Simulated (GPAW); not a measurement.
# Energy-loss spectra of K2S at finite momentum

What would EELS show for K2S at finite q?

Program: GPAW 26.7.0. Level of theory: DFT, LDA, plane-wave PAW (GPAW data sets), scalar-relativistic, RPA, finite momentum transfer. Results are calculated unless marked as measured.

Most raw output is cut from this account.

## 1. The starting structure

Symmetry: Fm-3m, No. 225, cubic system. The conventional cell has a = 7.391 Å, b = 7.391 Å, c = 7.391 Å, α = 90.00°, β = 90.00°, γ = 90.00°. K has 4 S at 3.20 Å nearest. Nearest to S lie 8 K at 3.20 Å. Farther neighbours and most contacts between anions are not listed.

## 2. Ground state

First the ground state: is it a metal or has it a gap?

This step: DFT, LDA, plane-wave PAW (GPAW data sets), scalar-relativistic, ground state (GPAW 26.7.0).

Contents of gs.py:

```python
from ase import Atoms
from ase.dft.bandgap import bandgap
from gpaw import GPAW, PW, FermiDirac

atoms = Atoms(['K', 'K', 'S'],
              cell=[[0.000000000000, 3.695500000000, 3.695500000000],
                    [3.695500000000, 0.000000000000, 3.695500000000],
                    [3.695500000000, 3.695500000000, 0.000000000000]],
              scaled_positions=[[0.750000000000, 0.750000000000, 0.750000000000],
                                [0.250000000000, 0.250000000000, 0.250000000000],
                                [0.000000000000, 0.000000000000, 0.000000000000]],
              pbc=[True, True, True])
atoms.calc = GPAW(mode=PW(500), xc='LDA', kpts={'size': (5, 5, 5), 'gamma': True},
                  occupations=FermiDirac(0.05), maxiter=150, txt='gs.txt')
print('energy (eV)', atoms.get_potential_energy())
print('Fermi level (eV)', atoms.calc.get_fermi_level())
print('valence electrons', atoms.calc.get_number_of_electrons())
print('gap (eV)', bandgap(atoms.calc, output=None)[0])
print('direct gap (eV)', bandgap(atoms.calc, direct=True, output=None)[0])
atoms.calc.write('gs.gpw')
```

Command:

```console
$ OMP_NUM_THREADS=1 python gs.py
```

It took 7.6 s on 1 thread of Arm Neoverse V1, shared host; peak memory 0.15 GiB.

Numbers from this step:

| Item | Value |
| --- | --- |
| energy | -10.77 eV |
| Fermi energy | 2.268 eV |
| gap on the k-mesh | 2.133 eV |
| direct gap on the mesh | 2.331 eV |
| electrons | 24 |

There is a gap, 2.13 eV on this mesh (points off the mesh can give less).

## 3. Bands for the response

The response needs many more empty bands than the density does.

This step: DFT, LDA, plane-wave PAW (GPAW data sets), scalar-relativistic, bands at fixed density (GPAW 26.7.0).

Contents of nscf.py:

```python
from ase.dft.bandgap import bandgap
from gpaw import GPAW, FermiDirac

calc = GPAW('gs.gpw').fixed_density(kpts={'size': (16, 16, 16), 'gamma': True}, nbands=66, convergence={'bands': 60},
                                    occupations=FermiDirac(0.001), txt='nscf.txt')
print('gap (eV)', bandgap(calc, output=None)[0])
print('direct gap (eV)', bandgap(calc, direct=True, output=None)[0])
print('top band over the Fermi level (eV)', min(calc.get_eigenvalues(kpt=k)[59] for k in range(len(calc.get_ibz_k_points()))) - calc.get_fermi_level())
calc.write('full.gpw', mode='all')
```

Command:

```console
$ OMP_NUM_THREADS=1 python nscf.py
```

The job ended after 11 min (1 thread; peak memory 0.63 GiB).

This step gave:

```
gap on the k-mesh : 2.123 eV
```

## 4. Loss at finite momentum

At finite momentum transfer the loss function −Im 1/ε shows plasmons and single-particle transitions.

This step: DFT, LDA, plane-wave PAW (GPAW data sets), scalar-relativistic, RPA, finite momentum transfer (GPAW 26.7.0).

Contents of eels.py:

```python
import numpy as np
from gpaw.response.df import DielectricFunction

df = DielectricFunction('full.gpw', frequencies={'type': 'nonlinear', 'domega0': 0.03, 'omega2': 8},
                        ecut=50,
                        eta=0.15,
                        nbands=60,
                        txt='df.txt')
for i, q_c in enumerate([[0.0000000000, 0.0625000000, 0.0000000000], [0.0000000000, 0.1875000000, 0.0000000000], [0.0000000000, 0.3125000000, 0.0000000000], [0.0000000000, 0.5000000000, 0.0000000000], [0.0000000000, 0.7500000000, 0.0000000000], [0.0000000000, 1.0000000000, 0.0000000000]]):
    df.get_eels_spectrum(xc='RPA', q_c=np.array(q_c), filename=f'eels_{i}.csv')
```

Command:

```console
$ OMP_NUM_THREADS=1 python eels.py
```

Elapsed: 15 min, on 1 thread; peak memory 0.38 GiB.

This step gave:

| Item | Value |
| --- | --- |
| centre of weight of the strongest loss peak in the window | 10.05 eV |

The loss function −Im 1/ε(q,E) has structure finer than the step of the table below, so its rows give means over 1 eV, whole bins alone (the curve runs from 0 to 26.1 eV). Peaks (eV: height): q = 0.09 Å⁻¹ 10.0: 1.37, 15.9: 0.569, 21.1: 0.710, 23.3: 0.903; q = 0.28 Å⁻¹ 10.0: 1.16, 15.8: 0.565, 21.1: 0.674, 23.3: 0.895; q = 0.46 Å⁻¹ 10.0: 0.887, 15.8: 0.541, 21.2: 0.626, 23.3: 0.881; q = 0.74 Å⁻¹ 10.0: 0.540, 15.6: 0.483, 21.1: 0.573, 23.3: 0.750; q = 1.10 Å⁻¹ 11.1: 0.264, 15.3: 0.376, 21.1: 0.516, 23.2: 0.566.

The momentum lies along (0.58, -0.58, 0.58); shown as far as the bands summed reach, 26 eV. Table of loss function −Im 1/ε(q,E) by energy loss; means over each step:

```
energy loss (eV)  q = 0.09 Å⁻¹  q = 0.28 Å⁻¹  q = 0.46 Å⁻¹  q = 0.74 Å⁻¹  q = 1.10 Å⁻¹
               1       0.00292       0.00268       0.00232       0.00174       0.00109
               2        0.0133       0.00992       0.00734       0.00483       0.00294
               3        0.0682        0.0596        0.0438        0.0233        0.0123
               4         0.175         0.171         0.159         0.118        0.0587
               5         0.141         0.142         0.141         0.136        0.0966
               6         0.286         0.286         0.273         0.221         0.141
               7         0.399         0.382         0.339         0.256         0.163
               8         0.298         0.294         0.289         0.280         0.223
               9         0.492         0.516         0.518         0.408         0.195
              10          1.16          1.02         0.802         0.502         0.233
              11         0.420         0.394         0.346         0.272         0.199
              12         0.469         0.456         0.425         0.339         0.221
              13         0.425         0.409         0.391         0.341         0.225
              14         0.388         0.383         0.366         0.324         0.236
              15         0.444         0.438         0.434         0.428         0.345
              16         0.530         0.522         0.504         0.455         0.349
              17         0.319         0.314         0.300         0.269         0.237
              18         0.409         0.416         0.413         0.389         0.330
              19         0.473         0.467         0.442         0.418         0.357
              20         0.450         0.439         0.413         0.401         0.389
              21         0.597         0.572         0.536         0.492         0.453
              22         0.459         0.460         0.452         0.426         0.398
              23         0.580         0.578         0.587         0.541         0.453
              24         0.368         0.377         0.386         0.407         0.399
              25         0.370         0.385         0.401         0.412         0.408
```

## 5. Loss with ALDA

The adiabatic LDA kernel adds short-range exchange and correlation to the response; in crystals it binds no excitons.

This step: DFT, LDA, plane-wave PAW (GPAW data sets), scalar-relativistic, linear-response TDDFT with the ALDA kernel, finite momentum transfer (GPAW 26.7.0).

Contents of eels.py:

```python
import numpy as np
from gpaw.response.df import DielectricFunction

df = DielectricFunction('full.gpw', frequencies={'type': 'nonlinear', 'domega0': 0.03, 'omega2': 8},
                        ecut=50,
                        eta=0.15,
                        nbands=60,
                        txt='df.txt')
for i, q_c in enumerate([[0.0000000000, 0.2500000000, 0.0000000000], [0.0000000000, 0.5000000000, 0.0000000000]]):
    df.get_eels_spectrum(xc='ALDA', q_c=np.array(q_c), filename=f'eels_{i}.csv')
```

Command:

```console
$ OMP_NUM_THREADS=1 python eels.py
```

Elapsed: 5.1 min, on 1 thread; peak memory 0.81 GiB.

The loss function −Im 1/ε(q,E) has structure finer than the step of the table below, so its rows give means over 0.5 eV, whole bins alone (the curve runs from 0 to 26.1 eV). Peaks (eV: height): q = 0.37 Å⁻¹ 4.33: 0.289, 9.82: 0.958, 15.63: 0.471, 21.08: 0.695, 23.15: 1.23; q = 0.74 Å⁻¹ 4.38: 0.300, 9.15: 0.582, 15.34: 0.441, 21.08: 0.652, 23.15: 0.923.

The momentum lies along (0.58, -0.58, 0.58); shown as far as the bands summed reach, 26 eV. The loss function −Im 1/ε(q,E) by energy loss; means over each step:

```
energy loss (eV)  q = 0.37 Å⁻¹  q = 0.74 Å⁻¹
             0.5       0.00123        9.7e-4
             1.0       0.00263       0.00206
             1.5       0.00452       0.00344
             2.0       0.00802       0.00559
             2.5        0.0223        0.0109
             3.0        0.0586        0.0294
             3.5        0.0957        0.0648
             4.0         0.197         0.171
             4.5         0.215         0.243
             5.0         0.108         0.113
             5.5         0.202         0.171
             6.0         0.306         0.277
             6.5         0.400         0.311
             7.0         0.334         0.259
             7.5         0.327         0.308
             8.0         0.291         0.299
             8.5         0.359         0.331
             9.0         0.672         0.523
             9.5         0.939         0.522
            10.0         0.861         0.458
            10.5         0.459         0.299
            11.0         0.297         0.253
            11.5         0.367         0.304
            12.0         0.430         0.344
            12.5         0.426         0.350
            13.0         0.392         0.347
            13.5         0.411         0.337
            14.0         0.379         0.323
            14.5         0.393         0.413
            15.0         0.439         0.432
            15.5         0.463         0.424
            16.0         0.410         0.377
            16.5         0.370         0.330
            17.0         0.226         0.207
            17.5         0.260         0.258
            18.0         0.402         0.397
            18.5         0.480         0.447
            19.0         0.408         0.381
            19.5         0.375         0.374
            20.0         0.412         0.401
            20.5         0.455         0.418
            21.0         0.631         0.585
            21.5         0.568         0.525
            22.0         0.504         0.463
            22.5         0.519         0.506
            23.0         0.902         0.772
            23.5         0.566         0.456
            24.0         0.412         0.404
            24.5         0.498         0.487
            25.0         0.640         0.623
            25.5         0.765         0.741
```

## 6. Summary of results

| Property | Result |
| --- | --- |
| centre of weight of the strongest loss peak in the window (loss at finite momentum, q = 0.09 per Å) | 10.0 eV |

In words: At q = 0.09 Å⁻¹ the loss function has distinct maxima near 10.1 eV, 15.9 eV, 21.1 eV and 23.3 eV. Heights and fine structure depend on the k-mesh and the broadening typed. The window ends at 26 eV, and stronger loss can lie above it. Excitons are missing, and the LDA gap sets the onset of loss too low as a rule.

[Machine, clock and banner lines and Python warnings are left out of the logs.]

[Logs are printed without paths, hosts, clocks, repeated set-up lines and the standing remarks that a program may print on its own settings, such as how far it seeks lower states.]

[Hosts, paths, dates, database ids (printed as entryN), source tags and the programs' standing remarks are cut or masked in the printed files.]
